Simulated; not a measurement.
**Charge state −1 of Br_O in CaO (Fm-3m)**

How does the lattice of CaO (Fm-3m) respond to Br_O at charge −1, and which states lie at the filling edge? The model is a cell of 54 host atoms with 1 O taken out and 1 Br put in.

Calculated with an electronic-structure code; plane-wave PAW DFT, r2SCAN; relaxation and single points of a defect supercell at fixed charge in a uniform background.

### Step 1. The starting structure

The cell holds 54 atoms: 27 Ca, 26 O and 1 Br. Cell: a = 10.173 Å, b = 10.173 Å, c = 10.173 Å, α = 60.0°, β = 60.0°, γ = 60.0°. It derives from CaO (space group Fm-3m). Nearest the centre at fractional (0.500, 0.500, 0.500): Br28 at 0.00 Å, Ca51 at 2.40 Å, Ca47 at 2.40 Å, Ca35 at 2.40 Å, Ca45 at 2.40 Å, Ca29 at 2.40 Å, Ca33 at 2.40 Å, O22 at 3.39 Å. The cell carries charge −1.

Screening for the image-charge correction: ε∞ = 3.85, ε0 = 16.67, computed on the host (DFPT, PBEsol, on the r2SCAN cell), and a cell off the functional's own equilibrium shifts the ionic part.

The cell's shortest repeat is 10.2 Å.

The total moment is held at 2 μB.

### Step 2. Geometry, r2SCAN

Random displacements of about 0.05 Å break the site symmetry at the start, so that the relaxation can reach a distorted minimum if there is one. Forces are taken at one point at (¼, ¼, ¼). The cell holds 1 electron more than the neutral one, with a uniform background that keeps it neutral on the whole. The moment is locked at 2 μB to get this spin state; other moments, where tried, are runs of their own.

File qm1_M2.relax/input.yaml:

```yaml
crystal:
  lattice:
    - [0.0, 7.19307716, 7.19307716]
    - [7.19307716, 0.0, 7.19307716]
    - [7.19307716, 7.19307716, 0.0]
  atoms:
    - { symbol: Ca, position: [0.0, 0.0, 0.0] }
    - { symbol: O, position: [0.16666667, 0.16666667, 0.16666667] }
    - { symbol: Ca, position: [0.0, 0.0, 0.33333333] }
    - { symbol: O, position: [0.16666667, 0.16666667, 0.5] }
    - { symbol: Ca, position: [0.0, 0.0, 0.66666667] }
    - { symbol: O, position: [0.16666667, 0.16666667, 0.83333333] }
    - { symbol: Ca, position: [0.0, 0.33333333, 0.0] }
    - { symbol: O, position: [0.16666667, 0.5, 0.16666667] }
    - { symbol: Ca, position: [0.0, 0.33333333, 0.33333333] }
    - { symbol: O, position: [0.16666667, 0.5, 0.5] }
    - { symbol: Ca, position: [0.0, 0.33333333, 0.66666667] }
    - { symbol: O, position: [0.16666667, 0.5, 0.83333333] }
    - { symbol: Ca, position: [0.0, 0.66666667, 0.0] }
    - { symbol: O, position: [0.16666667, 0.83333333, 0.16666667] }
    - { symbol: Ca, position: [0.0, 0.66666667, 0.33333333] }
    - { symbol: O, position: [0.16666667, 0.83333333, 0.5] }
    - { symbol: Ca, position: [0.0, 0.66666667, 0.66666667] }
    - { symbol: O, position: [0.16666667, 0.83333333, 0.83333333] }
    - { symbol: Ca, position: [0.33333333, 0.0, 0.0] }
    - { symbol: O, position: [0.5, 0.16666667, 0.16666667] }
    - { symbol: Ca, position: [0.33333333, 0.0, 0.33333333] }
    - { symbol: O, position: [0.5, 0.16666667, 0.5] }
    - { symbol: Ca, position: [0.33333333, 0.0, 0.66666667] }
    - { symbol: O, position: [0.5, 0.16666667, 0.83333333] }
    - { symbol: Ca, position: [0.33333333, 0.33333333, 0.0] }
    - { symbol: O, position: [0.5, 0.5, 0.16666667] }
    - { symbol: Ca, position: [0.33333333, 0.33333333, 0.33333333] }
    - { symbol: Br, position: [0.5, 0.5, 0.5] }
    - { symbol: Ca, position: [0.33333333, 0.33333333, 0.66666667] }
    - { symbol: O, position: [0.5, 0.5, 0.83333333] }
    - { symbol: Ca, position: [0.33333333, 0.66666667, 0.0] }
    - { symbol: O, position: [0.5, 0.83333333, 0.16666667] }
    - { symbol: Ca, position: [0.33333333, 0.66666667, 0.33333333] }
    - { symbol: O, position: [0.5, 0.83333333, 0.5] }
    - { symbol: Ca, position: [0.33333333, 0.66666667, 0.66666667] }
    - { symbol: O, position: [0.5, 0.83333333, 0.83333333] }
    - { symbol: Ca, position: [0.66666667, 0.0, 0.0] }
    - { symbol: O, position: [0.83333333, 0.16666667, 0.16666667] }
    - { symbol: Ca, position: [0.66666667, 0.0, 0.33333333] }
    - { symbol: O, position: [0.83333333, 0.16666667, 0.5] }
    - { symbol: Ca, position: [0.66666667, 0.0, 0.66666667] }
    - { symbol: O, position: [0.83333333, 0.16666667, 0.83333333] }
    - { symbol: Ca, position: [0.66666667, 0.33333333, 0.0] }
    - { symbol: O, position: [0.83333333, 0.5, 0.16666667] }
    - { symbol: Ca, position: [0.66666667, 0.33333333, 0.33333333] }
    - { symbol: O, position: [0.83333333, 0.5, 0.5] }
    - { symbol: Ca, position: [0.66666667, 0.33333333, 0.66666667] }
    - { symbol: O, position: [0.83333333, 0.5, 0.83333333] }
    - { symbol: Ca, position: [0.66666667, 0.66666667, 0.0] }
    - { symbol: O, position: [0.83333333, 0.83333333, 0.16666667] }
    - { symbol: Ca, position: [0.66666667, 0.66666667, 0.33333333] }
    - { symbol: O, position: [0.83333333, 0.83333333, 0.5] }
    - { symbol: Ca, position: [0.66666667, 0.66666667, 0.66666667] }
    - { symbol: O, position: [0.83333333, 0.83333333, 0.83333333] }
  host:
    repeats: [3, 3, 3]
    atoms:
      - { symbol: Ca, position: [0.0, 0.0, 0.0] }
      - { symbol: O, position: [0.5, 0.5, 0.5] }
total_charge: -1
basis:
  ecutwfc: 500
  xc_grid: 2
hamiltonian:
  xc: r2scan
  pseudopotentials: { kind: paw, paw: { folder: soft_1 } }
kpoints:
  mp_grid: { grid: [1, 1, 1], shift: [0.25, 0.25, 0.25] }
magnetization:
  spin_polarized: true
  initial_magnetization: 2
  spin_locking: { lock_magnetization: hard }
scf:
  occupations: { method: fixed }
  max_iter: 80
output:
  forces: true
  charged_corrections:
    epsilon: 3.85
    static_epsilon: 16.67
    defect_position: [0.5, 0.5, 0.5]
relax:
  f_tol: 0.02
  max_steps: 80
  random_displacement: { amplitude: 0.05, seed: 916 }
checkpoint:
  write: "../qm1_M2.relax.run"
  compress: false
  write_wavefunctions: true
  write_every: 100000
```

Run with:

```sh
$ dft run input.yaml --threads 4 --pin off --max-ram 7536MiB --backend cpu --events-out ev --progress --plain --runs-dir out
```

Numbers of over 12 decimals in the logs are rounded to 6 here.

The log of the run:

```text
[... repeated set-up lines and file paths are left out, and long positions are rounded to six places ...]
Warning: This run holds its total moment fixed (magnetization.spin_locking.lock_magnetization: hard) and mixes its density by anderson or broyden (scf.mixing.algorithm, typed or taken by auto). [...]
Engine: dft, aarch64-unknown-linux-gnu
Pseudopotentials: kind: paw
Pseudopotential: Ca, paw, valence charge 10, recommended cutoff 500 eV (meta_gga), soft_1/Ca.paw
Pseudopotential: O, paw, valence charge 6, recommended cutoff 500 eV (meta_gga), soft_1/O.paw
Pseudopotential: Br, paw, valence charge 7, recommended cutoff 500 eV (meta_gga), soft_1/Br.paw
Functional definition: r2SCAN
  parameter k0 = 0.174
  parameter k1 = 0.065
  parameter a1 = 4.9479
  exchange = r2scan_x(k0 = k0, k1 = k1, a1 = a1)
  correlation = r2scan_c
Crystal: 54 atoms, lattice volume = 744.345 Å³
Basis set: ecut = 500 eV, 18883 PW (Γ), exchange–correlation on 150×150×150 points (8 copies of the dense FFT grid, shifted against one another)
Bands: 272, of which v1, the nominal top of the filled ones, is band 217 counted from 1 (216 counted from 0)
Symmetry: 1 space group operations
k-points: 1
Non-local potential: Ca, projectors of the file, l = 0: 3, l = 1: 2, l = 2: 2
Non-local potential: O, projectors of the file, l = 0: 2, l = 1: 2, l = 2: 1
Non-local potential: Br, projectors of the file, l = 0: 2, l = 1: 2, l = 2: 2
PAW form: soft (Blöchl's): semilocal exchange-correlation on the pseudo side does not see the compensation charge
PAW frozen core: Ca, regenerated for the run's functional (the file was generated under x = pbe(κ = 0.804, μ = 0.219515), c = pbe(β = 0.066725))
PAW frozen core: O, regenerated for the run's functional (the file was generated under x = pbe(κ = 0.804, μ = 0.219515), c = pbe(β = 0.066725))
PAW frozen core: Br, regenerated for the run's functional (the file was generated under x = pbe(κ = 0.804, μ = 0.219515), c = pbe(β = 0.066725))
PAW one-centre angular grid: Ca, 302 points (default); XC on 160 Gauss nodes
PAW one-centre angular grid: O, 302 points (default); XC on 160 Gauss nodes
PAW one-centre angular grid: Br, 302 points (default); XC on 160 Gauss nodes
Initial density: superposition of atomic densities (chi_scale 0.1, normalization cell, long waves kept (reshape's long-wave potential 0.06 eV rms))
Starting moments: Σ|m| = 2 μB on 54 of 54 sites
Initial wavefunctions: pseudopotential atomic-orbital guess
Functional: x = r2scan, c = r2scan; τ floored in thin density (d = 2e-4 eV/Å³)
SCF iter   1: F=—  HF=-66849.875209 eV  |F-HF|=—  |Δ(HF+E_count)|=         —  Δρ=4.62e-2 (↑4.62e-2 ↓4.48e-2)  dr2=5.33e1  dr2_τ=3.35e-1  dr2_m=4.94e-2  M=2.000 μB ∫|m|=2.006 μB  β_m=1.20  ethr=3.10e-3  ⟨swp⟩=8.5  Hψ=3223  notcnv=0  defer=103
preconditioner: auto → Resta (q_TF=auto, 2.494 Å⁻¹)  ε∞=3.1  [insulator: Δε(μ)=0.061 eV  Ē_g=18.256 eV  n_scr=180 (ndim 8)  ℏωp=26.5 eV  f_vac=0.000  ε∞_Penn≈3.1]
spin=Collinear: Resta preconditioning applied to the charge; magnetization (m = ρ↑ − ρ↓) channel mixes plain (no charge-response kernel on spin).
SCF iter   2: F=—  HF=-66843.986495 eV  |F-HF|=—  |Δ(HF+E_count)|=    5.89e0  Δρ=1.85e-2 (↑1.85e-2 ↓1.84e-2)  dr2=1.04e1  dr2_τ=2.27e-1  dr2_m=2.26e-3  M=2.000 μB ∫|m|=2.053 μB  β_m=1.20  ethr=3.10e-3  ⟨swp⟩=3.0  Hψ=900  notcnv=0  defer=105  κ⁻¹=1.0e0(r=1)
SCF iter   3: F=—  HF=-66843.696410 eV  |F-HF|=—  |Δ(HF+E_count)|=   2.90e-1  Δρ=1.16e-2 (↑1.15e-2 ↓1.16e-2)  dr2=4.37e0  dr2_τ=4.77e-2  dr2_m=3.06e-4  M=2.000 μB ∫|m|=2.074 μB  β_m=1.20  ethr=2.39e-3  ⟨swp⟩=3.0  Hψ=1166  notcnv=0  defer=101  κ⁻¹=3.2e-2(r=2)
SCF iter   4: F=—  HF=-66844.849303 eV  |F-HF|=—  |Δ(HF+E_count)|=    1.15e0  Δρ=4.61e-3 (↑4.58e-3 ↓4.61e-3)  dr2=5.57e-1  dr2_τ=8.52e-3  dr2_m=7.40e-4  M=2.000 μB ∫|m|=2.100 μB  β_m=1.20  ethr=1.01e-3  ⟨swp⟩=2.5  Hψ=877  notcnv=0  defer=101  κ⁻¹=7.0e-3(r=3)
SCF iter   5: F=—  HF=-66845.016208 eV  |F-HF|=—  |Δ(HF+E_count)|=   1.67e-1  Δρ=2.68e-3 (↑2.66e-3 ↓2.68e-3)  dr2=1.24e-1  dr2_τ=3.06e-3  dr2_m=6.77e-5  M=2.000 μB ∫|m|=2.119 μB  β_m=1.20  ethr=1.28e-4  ⟨swp⟩=3.0  Hψ=957  notcnv=0  defer=104  κ⁻¹=7.3e-4(r=4)
SCF iter   6: F=—  HF=-66845.048699 eV  |F-HF|=—  |Δ(HF+E_count)|=   3.25e-2  Δρ=5.92e-4 (↑5.39e-4 ↓5.92e-4)  dr2=5.65e-3  dr2_τ=1.62e-4  dr2_m=1.96e-4  M=2.000 μB ∫|m|=2.126 μB  β_m=1.20  ethr=2.86e-5  ⟨swp⟩=3.0  Hψ=762  notcnv=0  defer=105  κ⁻¹=1.3e-4(r=5)
SCF iter   7: F=—  HF=-66845.052968 eV  |F-HF|=—  |Δ(HF+E_count)|=   4.27e-3  Δρ=2.82e-4 (↑2.82e-4 ↓2.74e-4)  dr2=1.06e-3  dr2_τ=5.83e-5  dr2_m=1.49e-5  M=2.000 μB ∫|m|=2.122 μB  β_m=1.20  ethr=1.30e-6  ⟨swp⟩=2.0  Hψ=665  notcnv=0  defer=106  κ⁻¹=2.4e-5(r=6)
SCF iter   8: F=—  HF=-66845.054047 eV  |F-HF|=—  |Δ(HF+E_count)|=   1.08e-3  Δρ=1.72e-4 (↑1.71e-4 ↓1.72e-4)  dr2=3.83e-4  dr2_τ=2.16e-5  dr2_m=3.15e-6  M=2.000 μB ∫|m|=2.119 μB  β_m=1.20  ethr=2.44e-7  ⟨swp⟩=2.5  Hψ=835  notcnv=0  defer=106  κ⁻¹=4.8e-6(r=7)
SCF iter   9: F=—  HF=-66845.054546 eV  |F-HF|=—  |Δ(HF+E_count)|=   4.99e-4  Δρ=7.80e-5 (↑7.40e-5 ↓7.80e-5)  dr2=1.08e-4  dr2_τ=3.42e-6  dr2_m=3.74e-7  M=2.000 μB ∫|m|=2.118 μB  β_m=1.20  ethr=8.83e-8  ⟨swp⟩=2.5  Hψ=888  notcnv=0  defer=106  κ⁻¹=7.3e-7(r=8)
SCF iter  10: F=—  HF=-66845.054616 eV  |F-HF|=—  |Δ(HF+E_count)|=   7.01e-5  Δρ=2.98e-5 (↑2.96e-5 ↓2.98e-5)  dr2=1.42e-5  dr2_τ=4.91e-7  dr2_m=3.97e-7  M=2.000 μB ∫|m|=2.117 μB  β_m=1.20  ethr=2.49e-8  ⟨swp⟩=2.5  Hψ=835  notcnv=0  defer=106  κ⁻¹=1.1e-6(r=8)
SCF iter  11: F=—  HF=-66845.054626 eV  |F-HF|=—  |Δ(HF+E_count)|=   9.88e-6  Δρ=1.54e-5 (↑1.49e-5 ↓1.54e-5)  dr2=4.84e-6  dr2_τ=1.14e-7  dr2_m=1.36e-7  M=2.000 μB ∫|m|=2.117 μB  β_m=1.20  ethr=2.30e-9  ⟨swp⟩=4.5  Hψ=1471  notcnv=0  κ⁻¹=8.2e-7(r=8)
SCF iter  12: F=-66845.054628 eV  HF=-66845.054628 eV  |F-HF|=5.68e-8  |Δ(HF+E_count)|=   2.03e-6  Δρ=7.55e-6 (↑7.55e-6 ↓6.85e-6)  dr2=1.14e-6  dr2_τ=2.21e-8  dr2_m=2.02e-8  M=2.000 μB ∫|m|=2.116 μB  ethr=1.12e-9  ⟨swp⟩=4.5  Hψ=1450  notcnv=0
SCF 1 converged in 12 iterations: F = -66845.054628 eV  dr2 = 1.14e-6
  greatest PAW one-centre occupation: 0.995 electrons in one spin orbital (limit 2), on the Ca atom at site 52 (counted from 0), in its partial waves of l = 0
relax step   1: F+E_penalty+E_count = -66845.05462782 eV  Δ(F+E_penalty+E_count) = +0.000e0 eV  max|allowed force component| = 4.815e0 eV/Å  Δτ_max = 0.0000 Å  (12 SCF iters, dr2 threshold 1.00e-5 eV, accepted)
[... the SCF cycles and remarks between the steps are left out from here to the last step ...]
[...]
SCF iter   3: F=—  HF=-66848.321760 eV  |F-HF|=—  |Δ(HF+E_count)|=   2.59e-4  Δρ=1.14e-4 (↑1.13e-4 ↓1.14e-4)  dr2=3.19e-4  dr2_τ=5.74e-6  dr2_m=2.04e-7  M=2.000 μB ∫|m|=2.228 μB  β_m=1.20  ethr=2.94e-7  ⟨swp⟩=2.0  Hψ=797  notcnv=0  defer=104  κ⁻¹=3.9e-2(r=2)
SCF iter   4: F=—  HF=-66848.321749 eV  |F-HF|=—  |Δ(HF+E_count)|=   1.00e-5  Δρ=4.48e-5 (↑4.33e-5 ↓4.48e-5)  dr2=3.53e-5  dr2_τ=1.09e-6  dr2_m=8.52e-8  M=2.000 μB ∫|m|=2.228 μB  β_m=1.20  ethr=7.36e-8  ⟨swp⟩=2.0  Hψ=826  notcnv=0  defer=96  κ⁻¹=1.9e-3(r=3)
SCF iter   5: F=—  HF=-66848.323209 eV  |F-HF|=—  |Δ(HF+E_count)|=   1.46e-3  Δρ=1.99e-5 (↑1.99e-5 ↓1.96e-5)  dr2=8.69e-6  dr2_τ=2.18e-7  dr2_m=1.96e-8  M=2.000 μB ∫|m|=2.228 μB  β_m=1.20  ethr=8.12e-9  ⟨swp⟩=2.0  Hψ=604  notcnv=0  defer=96  κ⁻¹=2.5e-4(r=4)
SCF iter   6: F=—  HF=-66848.323210 eV  |F-HF|=—  |Δ(HF+E_count)|=   9.21e-7  Δρ=5.62e-6 (↑5.21e-6 ↓5.62e-6)  dr2=8.19e-7  dr2_τ=1.51e-8  dr2_m=2.47e-8  M=2.000 μB ∫|m|=2.228 μB  β_m=1.20  ethr=2.00e-9  ⟨swp⟩=2.0  Hψ=827  notcnv=0  defer=96  κ⁻¹=5.5e-5(r=5)
SCF iter   7: F=—  HF=-66848.323210 eV  |F-HF|=—  |Δ(HF+E_count)|=   1.60e-7  Δρ=3.94e-6 (↑3.94e-6 ↓3.86e-6)  dr2=2.78e-7  dr2_τ=7.14e-9  dr2_m=6.39e-10  M=2.000 μB ∫|m|=2.228 μB  β_m=1.20  ethr=1.89e-10  ⟨swp⟩=2.0  Hψ=610  notcnv=0  defer=96  κ⁻¹=8.6e-6(r=6)
SCF iter   8: F=—  HF=-66848.323210 eV  |F-HF|=—  |Δ(HF+E_count)|=   6.06e-8  Δρ=1.67e-6 (↑1.60e-6 ↓1.67e-6)  dr2=3.20e-8  dr2_τ=1.20e-9  dr2_m=5.30e-10  M=2.000 μB ∫|m|=2.228 μB  β_m=1.20  ethr=2.30e-11  ⟨swp⟩=3.5  Hψ=1421  notcnv=0  κ⁻¹=1.9e-6(r=7)
SCF iter   9: F=-66848.323210 eV  HF=-66848.323210 eV  |F-HF|=3.06e-9  |Δ(HF+E_count)|=   1.58e-8  Δρ=7.25e-7 (↑7.25e-7 ↓7.19e-7)  dr2=7.76e-9  dr2_τ=2.29e-10  dr2_m=2.89e-11  M=2.000 μB ∫|m|=2.228 μB  ethr=7.37e-12  ⟨swp⟩=3.0  Hψ=989  notcnv=0
SCF 5 converged in 9 iterations: F = -66848.323210 eV  dr2 = 7.76e-9
relax step   5: F+E_penalty+E_count = -66848.32321034 eV  Δ(F+E_penalty+E_count) = -3.415e-3 eV  max|allowed force component| = 1.194e-2 eV/Å  Δτ_max = 0.0086 Å  (9 SCF iters, accepted)
NSCF: frozen V_eff on 1 k-points
the band table was solved once a step of the walk had ended and its energy, with any forces and stress, was formed, with the checks that follow a solve (2501 applications of the Hamiltonian). They found nothing against the state; [...]
iter 1 solved again at ethr=1.78e-12 eV; its pass at ethr=3.10e-3 eV (dr2=7.72e-9 eV) is discarded
SCF iter   1: F=—  HF=-66848.323210 eV  |F-HF|=—  |Δ(HF+E_count)|=         —  Δρ=7.24e-7 (↑7.24e-7 ↓7.18e-7)  dr2=7.70e-9  dr2_τ=2.30e-10  dr2_m=2.93e-11  M=2.000 μB ∫|m|=2.228 μB  β_m=1.20  ethr=1.78e-12  ⟨swp⟩=2.0  Hψ=1895  notcnv=0
SCF iter   2: F=-66848.323210 eV  HF=-66848.323210 eV  |F-HF|=2.08e-9  |Δ(HF+E_count)|=   1.83e-9  Δρ=5.26e-7 (↑5.24e-7 ↓5.26e-7)  dr2=4.25e-9  dr2_τ=1.24e-10  dr2_m=1.67e-12  M=2.000 μB ∫|m|=2.228 μB  ethr=1.78e-12  ⟨swp⟩=2.0  Hψ=932  notcnv=0
SCF 6 converged in 2 iterations: F = -66848.323210 eV  dr2 = 4.25e-9
NSCF: frozen V_eff on 1 k-points
the band table was solved once a step of the walk had ended and its energy, with any forces and stress, was formed, with the checks that follow a solve (1715 applications of the Hamiltonian). They found nothing against the state; [...]
SCF converged after 2 iterations
Stability not checked: this state was not tested for a lower state beside it, because the mixer in use, unlike msr1, does not test its closes by its own steps (another_mixer; see scf.mixing.algorithm and scf.lower_state_search)
Magnetization: 2.0000 μB (218.0000 up, 216.0000 down)
Absolute magnetization: 2.2305 μB (∫|ρ↑−ρ↓|, with the PAW one-centre terms)
Spin contamination: 0.0010 ħ² per cell (⟨S²⟩ above its minimum at these occupations)
Per-site moments (μB) at R_I (Å): [(0.020403, 0.966111), (-0.00202878, 0.989333), (0.027933, 0.982116), [... 51 left out ...]
Free energy (F): -66848.323210 eV
Harris-Foulkes:  -66848.323210 eV  (|F-HF|=2.08e-9)
Internal energy: -66848.323210 eV  (E = F + TS)
E sigma→0 (E₀):  -66848.323210 eV
Fermi energy:    12.144182 (↑ 12.144182, ↓ 7.550225) eV
--- Per-component energies (eV) ---
  E_band       = -2922.450516
  E_kinetic    = 11532.245739
  E_local      = -23820.106366  (includes V_loc(G=0)·N_el)
  E_nonlocal   = 3820.478553
  E_hartree    = 7932.245146
  E_xc         = -5534.023436
  E_vxc        = -7735.096122  (∫ρ·V_xc dr)
  E_paw        = -30142.100359  (= ΣΔE_a)
  E_vpaw       = -3055.899173  (= ΣTr[D̂ρ^β])
  E_aug_tail   = 0.006953  (compensation charges beyond the density's cutoff)
  E_vtau       = 471.429605  (kinetic-family band-sum trace: ∫τ·v_τ [+ j·A + Jᵃ·Aᵃ] dr)
  E_ewald      = -30630.122808
  E_core_change = -6.946632  (= ΣΔE_core)
  E_smearing   = -0.000000  (= −TS)
  E_closure    = -0.000000  (closes the sum)
  E_deformation_potential = -19.558218  (in the stress; not in F)
  Σ components = -66848.323210   (vs F -66848.323210, Δ=0.00e0)
--- Forces (eV/Å), atoms counted from 1 ---
  atom   1  Ca    -0.00002824    -0.00122306    -0.00235693
  atom   2  O      0.00040216    -0.00177158     0.00529869
  [... 9 atoms left out ...]
  atom  12  O     -0.00301457     0.00443706     0.00085400
  [... 15 atoms left out ...]
  atom  28  Br     0.00202107    -0.00009325     0.00167664
  atom  29  Ca     0.00826913     0.01056537     0.00568335
  atom  30  O      0.00073001     0.00141244     0.00110359
  [... 1 atom left out ...]
  atom  32  O     -0.00284691    -0.00107702     0.00446844
  atom  33  Ca    -0.00402611    -0.00018731     0.00876764
  [... 1 atom left out ...]
  atom  35  Ca     0.00378427     0.00487471    -0.01161615
  [... 9 atoms left out ...]
  atom  45  Ca    -0.00278603    -0.00342067     0.00889832
  [... 1 atom left out ...]
  atom  47  Ca     0.00288903     0.00175648    -0.01202121
  [... 3 atoms left out ...]
  atom  51  Ca    -0.00752288    -0.00818024    -0.00732098
  [... 3 atoms left out ...]
  max |Σ_I F_I| component: 2.47e-2 eV/Å
--- Charged-cell corrections in eV (Makov–Payne, q = -1.000 e, ε = 16.670) ---
  F (periodic)     = -66848.323210  (uncorrected; the corrections below are reported, never added to it)
  E_corr1          = +0.137647  (monopole, q²α_M/2εL)
  F Makov-Payne    = -66848.185563  (F + E_corr1; no measured alignment; for a localised charge, not one spread in a band: unchecked)
  no potential alignment in this run, which stands beside a crystal: run the host's input off dft write-host-input, and read the two finished runs by dft place-levels (neither reads a slab, a wire or a sheet, whose cell leaves a vacuum)
--- Band table (eV) ---
  k-point 0 ↑: bands = ["-31.3716", "-31.3494", "-31.3452", "-31.3451", [... 264 left out ...] "15.9500", "16.0071", "16.0080", "16.0887"]
  k-point 0 ↓: bands = ["-31.3219", "-31.2988", "-31.2943", "-31.2941", [... 264 left out ...] "16.0244", "16.0832", "16.0842", "16.1516"]
--- Relaxed structure (5 steps of the walk, 5 accepted, 0 SCFs on fresh bases) ---
  F+E_penalty+E_count = -66848.32321034 eV   max|allowed force component| = 1.194e-2 eV/Å
  atoms:
    - { symbol: Ca, position: [-0.000152, 0.000141, 0.000125] }
    - { symbol: O, position: [0.166165, 0.166436, 0.166657] }
    [... 9 atoms left out ...]
    - { symbol: O, position: [0.165352, 0.500189, 0.834558] }
    [... 15 atoms left out ...]
    - { symbol: Br, position: [0.499845, 0.500083, 0.500122] }
    - { symbol: Ca, position: [0.316330, 0.316678, 0.684158] }
    - { symbol: O, position: [0.500395, 0.500743, 0.833698] }
    [... 1 atom left out ...]
    - { symbol: O, position: [0.499759, 0.834494, 0.165835] }
    - { symbol: Ca, position: [0.316306, 0.684203, 0.316755] }
    [... 1 atom left out ...]
    - { symbol: Ca, position: [0.315829, 0.683664, 0.683463] }
    [... 9 atoms left out ...]
    - { symbol: Ca, position: [0.683901, 0.316600, 0.316727] }
    [... 1 atom left out ...]
    - { symbol: Ca, position: [0.683369, 0.316125, 0.683503] }
    [... 3 atoms left out ...]
    - { symbol: Ca, position: [0.683305, 0.683599, 0.316114] }
    [... 3 atoms left out ...]
```

The job ended after 4.1 min (4 threads of Arm Neoverse V1, shared host; peak memory 3.2 GiB).

Relaxation path:

```
step  energy less that of the first step (eV)  largest force component (eV/Å)
   1                                   0.0000                          4.8147
   2                                  -2.8711                          1.2301
   3                                  -3.2553                          0.1443
   4                                  -3.2652                          0.0651
   5                                  -3.2686                          0.0119
```

The atoms that moved most (Å, from the sites as typed, ahead of the random displacement, the mean shift of all atoms taken out):

```
atom      dx      dy      dz  length
Ca51  -0.004  -0.004   0.242   0.242
Ca45  -0.242   0.005   0.004   0.242
Ca29   0.004   0.004  -0.242   0.242
Ca33   0.005  -0.241   0.004   0.242
Ca47  -0.005   0.241  -0.003   0.242
Ca35   0.241  -0.005  -0.003   0.241
 O38  -0.056   0.001   0.000   0.056
 O42  -0.002   0.055  -0.001   0.055
```

The largest force component ends at 0.0119 eV/Å, within the tolerance of 0.02 eV/Å. The energy fell by 3.27 eV, counted from the randomly displaced start.

Neighbours of Br28 at the end:

```
atom  distance (Å)
Ca45         2.639
Ca47         2.639
Ca33         2.639
Ca29         2.639
Ca35         2.639
Ca51         2.640
 O10         3.399
 O22         3.399
 O46         3.399
 O26         3.399
 O30         3.399
 O34         3.400
 O32         3.401
 O44         3.402
 O24         3.402
 O12         3.402
```

[end of part 1 of 2]

[Logs are printed without paths, hosts, clocks, repeated set-up lines and the standing remarks that a program may print on its own settings, such as how far it seeks lower states.]

[Hosts, paths, dates, database ids (printed as entryN), source tags and the programs' standing remarks are cut or masked in the printed files.]

[A defect's name tells the site on which it was built; relaxed atoms can leave that site.]

[For some hosts the program warned that the k-mesh of the response run may be too coarse for force constants and the static dielectric constant; such warnings are not shown here.]
